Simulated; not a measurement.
# Thermal expansion of rock-salt MgS at 200 and 800 K, and its contraction from 600 to 300 K

Magnesium-treated cast iron contains inclusions of magnesium sulphide. On cooling, inclusion and metal shrink by different amounts, and the difference sets up stress. To estimate it, an engineer needs the expansion coefficient of MgS as a smooth function of temperature, usually from only a few tabulated values.

Here the volume coefficient α_V is known at 300, 400, 500 and 600 K. Two short laws are carried to 800 K, and the better founded of them also to 200 K. That law then gives the thermal strain on cooling from 600 to 300 K. The first attempt at the strain contains an error, which is found and corrected further on.

## From heat capacity to expansion

If one mean Grüneisen parameter γ stands for all vibrations, heating at fixed volume raises the pressure at the rate

α_V B = γC_V/V, so α_V = γC_V/(BV),

where B is the isothermal bulk modulus, and C_V and V are taken per mole of atoms.

At high temperature an oscillator of frequency ω contributes k[1 − (ħω/kT)²/12] to the heat capacity. In a Debye spectrum the mean of ω² is three fifths of the squared cut-off frequency, which gives

C_V = 3R[1 − θ²/(20T²)].

Higher powers of 1/T² are dropped, which is fair above about half the Debye temperature θ. With γ/(BV) held constant, the two-term law follows:

α_V = α_∞ − a₂/T².

This is a straight line in X = 10⁶/T², with T in kelvin.

In a real crystal BV falls on heating and γ drifts. To first order this multiplies the law by a factor linear in T. A cross term in 1/T is neglected, being smaller than the new linear term by the factor θ²/(20T²). What remains is the three-term law:

α_V = a₀ + a₁T − a₂/T².

In a fit, a₁ also takes up part of the omitted terms of the heat-capacity series.

## The computed values

The coefficients come from quasi-harmonic theory on density-functional calculations in the local density approximation (LDA). The starting structure of one or more of the runs came from the Crystallography Open Database.

| quantity | symbol | value | unit | origin |
| --- | --- | --- | --- | --- |
| upper withheld temperature | T^* | 800 | K | setting of the series |
| α_V at 300 K (from the table) | α_300 | 47.45 | 10⁻⁶/K | computed [1] |
| α_V at 400 K (from the table) | α_400 | 51.55 | 10⁻⁶/K | computed [1] |
| α_V at 600 K (from the table) | α_600 | 57.77 | 10⁻⁶/K | computed [1] |

[1] Computed: unnamed code, DFT LDA, scalar-relativistic, plane waves, PAW.

Below, α_V, a, b, c₂ and a₀ are in 10⁻⁶/K, and a₁ is in 10⁻⁶/K².

## The two-term law

A least-squares line through the four rows needs the following sums.

Fitted rows; u = X less its mean, w = α_V less its mean; the sums of the last two columns are S_xx and S_xy (computed: unnamed code, DFT LDA, scalar-relativistic, plane waves, PAW):

| T (K) | X | α_V (10⁻⁶/K) | u | w | u² | u·w |
| --- | --- | --- | --- | --- | --- | --- |
| 300 | 11.111 | 47.45 | 5.0763 | −5.433 | 25.769 | −27.580 |
| 400 | 6.250 | 51.55 | 0.2153 | −1.333 | 0.046 | −0.287 |
| 500 | 4.000 | 54.76 | −2.0347 | 1.877 | 4.140 | −3.819 |
| 600 | 2.778 | 57.77 | −3.2567 | 4.887 | 10.606 | −15.915 |
| sum | 24.139 | 211.53 |  |  | 40.561 | −47.601 |
| mean | 6.0347 | 52.883 |  |  |  |  |

The slope and intercept are

b = S_xy/S_xx = −47.601/40.561 = −1.17

a = α_∞ = 52.883 − (−1.17) × 6.0347 = 59.944

Residuals of the line, α_V less (intercept + slope × X) (arithmetic):

| X | α_V | line | residual |
| --- | --- | --- | --- |
| 11.111 | 47.45 | 46.944 | 0.506 |
| 6.250 | 51.55 | 52.632 | −1.082 |
| 4.000 | 54.76 | 55.264 | −0.504 |
| 2.778 | 57.77 | 56.694 | 1.076 |

Both end rows lie above the line and both middle rows below it. This is curvature, the mark of the missing term in T. Squaring the four residuals, adding them, dividing by n − 2 = 2 and taking the root gives a scatter s = 1.2.

At T∗ = 800 K:

X∗ = 10⁶/800² = 1.562

α∗₂ = 59.944 − 1.17 × 10⁶/800² = 58.12

σ_pred = s√[1 + 1/n + (X∗ − X̄)²/S_xx]

σ_pred = 1.2 × √[1 + 1/4 + (1.562 − 6.0347)²/40.561] = 1.6

The scatter comes from misfit and rounding, not from random error, so σ_pred is a guide without a confidence level.

## The three-term law

Three rows, at 300, 400 and 600 K, fix three constants. With c₂X written for −a₂/T², differences remove a₀:

α₄₀₀ − α₃₀₀ = 100a₁ + c₂(6.25 − 11.111) = 4.100

α₆₀₀ − α₄₀₀ = 200a₁ + c₂(2.778 − 6.25) = 6.220

Twice the first less the second removes a₁:

c₂ = (2 × 4.100 − 6.220)/[2 × (6.25 − 11.111) − (2.778 − 6.25)] = −0.3168

a₁ = [6.220 − (−0.3168) × (2.778 − 6.25)]/200 = 0.0256

a₀ = 51.55 − 0.0256 × 400 + 0.3168 × 6.25 = 43.29

The coefficient of X is far smaller in size than the slope b. The two-term line had used its 1/T² term to imitate the steady rise as well.

The predictions are

α∗₃ = 43.29 + 0.0256 × 800 − 0.3168 × 1.562 = 63.28

α₃(200) = 43.29 + 0.0256 × 200 − 0.3168 × 25 = 40.5

## The strain on cooling

In a cubic crystal the linear coefficient is a third of α_V. The interval is 300 K wide, and the coefficient at room temperature is 47.45. Division by 10⁴ turns parts per million into per cent:

Δl/l = 47.45 × 300/3/10⁴ = 0.474 %

A look back at the fitted rows raises the alarm. The values at 400, 500 and 600 K are all higher than 47.45. The step has used the lowest coefficient of the interval as if it were the mean, so the strain must be too small.

The remedy is to integrate the three-term law over the interval:

Δl/l = ⅓∫α_V dT = ⅓[a₀ΔT + a₁Δ(T²)/2 + a₂Δ(1/T)]

Here a₂ = −10⁶c₂, and the differences run from 300 to 600 K. The first two terms give

43.29 × 300 + 0.0256 × (600² − 300²)/2 = 16440

and the whole is

Δl/l = [16440 − 0.3168 × 10⁶ × (1/300 − 1/600)]/3/10⁴ = 0.530 %

The first attempt was low by about a tenth. The corrected value is the free contraction on cooling. Around an inclusion, only its difference from the contraction of the metal has to be taken up by strain.

## Against the full calculation

The references are the withheld members of the same computed series.

| quantity | by hand | reference | unit | hand value less reference |
| --- | --- | --- | --- | --- |
| α_V at 800 K, two-term law | 58.12 | 64.25 (a) | 10⁻⁶/K | −6.1 (−9.5 %) |
| the same, three-term law | 63.28 | 64.25 (a) | 10⁻⁶/K | −0.97 (−1.5 %) |
| α_V at 200 K, three-term law | 40.5 | 40.3 (a) | 10⁻⁶/K | +0.20 (+0.5 %) |

(a) Full calculation of the withheld temperature, by the program, DFT LDA, scalar-relativistic, plane waves, PAW.

The two-term law misses at 800 K by nearly four times its guide error. The cause is its form: it can never exceed α_∞ = 59.944, and the computed coefficient has passed that ceiling by 700 K, as the further members of the series show.

Further members of the series, neither fitted nor withheld (outside the fitted range) (computed: unnamed code, DFT LDA, scalar-relativistic, plane waves, PAW):

| T (K) | α_V (10⁻⁶/K) |
| --- | --- |
| 100 | 21.21 |
| 700 | 60.87 |

The three-term law removes most of the miss but stays slightly low. In units of 10⁻⁶/K, the computed coefficient rises by about 3.0 from 500 to 600 K, by about 3.1 from 600 to 700 K and by about 3.4 from 700 to 800 K. With a positive a₂, the law allows only shrinking steps, so its form accounts for the direction of the miss. Growing steps are what quasi-harmonic theory gives when expansion softens the crystal and the softer crystal expands more. In the full calculation the bulk modulus falls by about 8 % from 600 to 800 K, which accounts for most of the rise in α_V over that interval. The run also carried a warning about its thermal-expansion settings.

At 200 K the law agrees to half a per cent. This does not vouch for it further down: at 100 K it lies well below the computed value.

None of this tests the series against a real crystal. LDA mostly makes crystals too stiff, which tends to lower the expansion. Leaving out anharmonicity at fixed volume tends to raise it far above the Debye temperature. The strain is proportional to α_V, so an error of ten per cent in the whole series would be ten per cent in the strain.

## Where the law holds

For this computed series, the three-term law serves from about 200 to 700 K and is still usable at 800 K if an error of one or two per cent is acceptable. At lower temperatures the full heat capacity must replace its high-temperature series: the true expansion vanishes towards absolute zero, whereas −a₂/T² diverges. At higher temperatures the full quasi-harmonic calculation takes over, and then methods that include anharmonicity at fixed volume, such as molecular dynamics. The strain formula holds for a single crystal or a randomly oriented solid that contracts freely, without creep.

Wall times in the study that this comes from, which may hold more runs than are used here (LDA, MgS, 2 atoms, k-mesh 8×8×8), all on 4 threads of Intel Xeon Platinum 8488C (Sapphire Rapids), shared host:

| run | cutoff | q-mesh | runs | wall time |
| --- | --- | --- | --- | --- |
| cell relaxation | 420 eV | – | 2 | 0.64 to 0.92 s each |
| DFPT phonons and thermal expansion | 487.2 eV | 2×2×2 | 1 | 36 s |
| DFPT phonons and thermal expansion | 487.2 eV | 4×4×4 | 1 | 3 min |
